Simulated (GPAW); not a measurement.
An input for GPAW 26.7.0 (CdSe (F-43m)):

```python
import json
import numpy as np
from gpaw.mpi import world
from gpaw import GPAW

calc = GPAW('gs.gpw').fixed_density(kpts={'size': (6, 6, 6), 'gamma': True},
    nbands=75,
    convergence={'bands': 65},
    txt='nscf.txt')
calc.write('full.gpw', mode='all')
res = {}
kpts = calc.get_ibz_k_points()
res['kpts'] = kpts
res['eigenvalues'] = [calc.get_eigenvalues(kpt=k) for k in range(len(kpts))]
res['n_electrons'] = calc.get_number_of_electrons()

if world.rank == 0:
    with open('result.json', 'w') as f:
        json.dump(res, f, default=lambda x: x.tolist())
```

```sh
mpirun -n 4 gpaw python run.py
```

The stored states that it reads are on a 6×6×6 mesh. The structure is cubic, space group F-43m (No. 216). The conventional cell has a = 6.141 Å, b = 6.141 Å, c = 6.141 Å, α = 90.00°, β = 90.00°, γ = 90.00°. Nearest to Cd lie 4 Se at 2.66 Å. Se has 4 Cd at 2.66 Å nearest. Farther neighbours and most contacts between anions are not listed.

**Question.** Estimate wall time and host memory on 4 MPI ranks of Arm Neoverse V1, shared host.

It took 21 s; on shared hardware allow 11 s to 42 s. Peak host memory was 0.69 GiB.

[Paths, hosts, dates, memory and timing lines, banners, echoed tables and standing remarks are left out of the program output.]

[Logs are printed without paths, hosts, clocks, repeated set-up lines and the standing remarks that a program may print on its own settings, such as how far it seeks lower states.]

[Runs of the session that timed out or met a known fault of the program may be left out.]

[Hosts, paths, dates, database ids (printed as entryN), source tags and the programs' standing remarks are cut or masked in the printed files.]
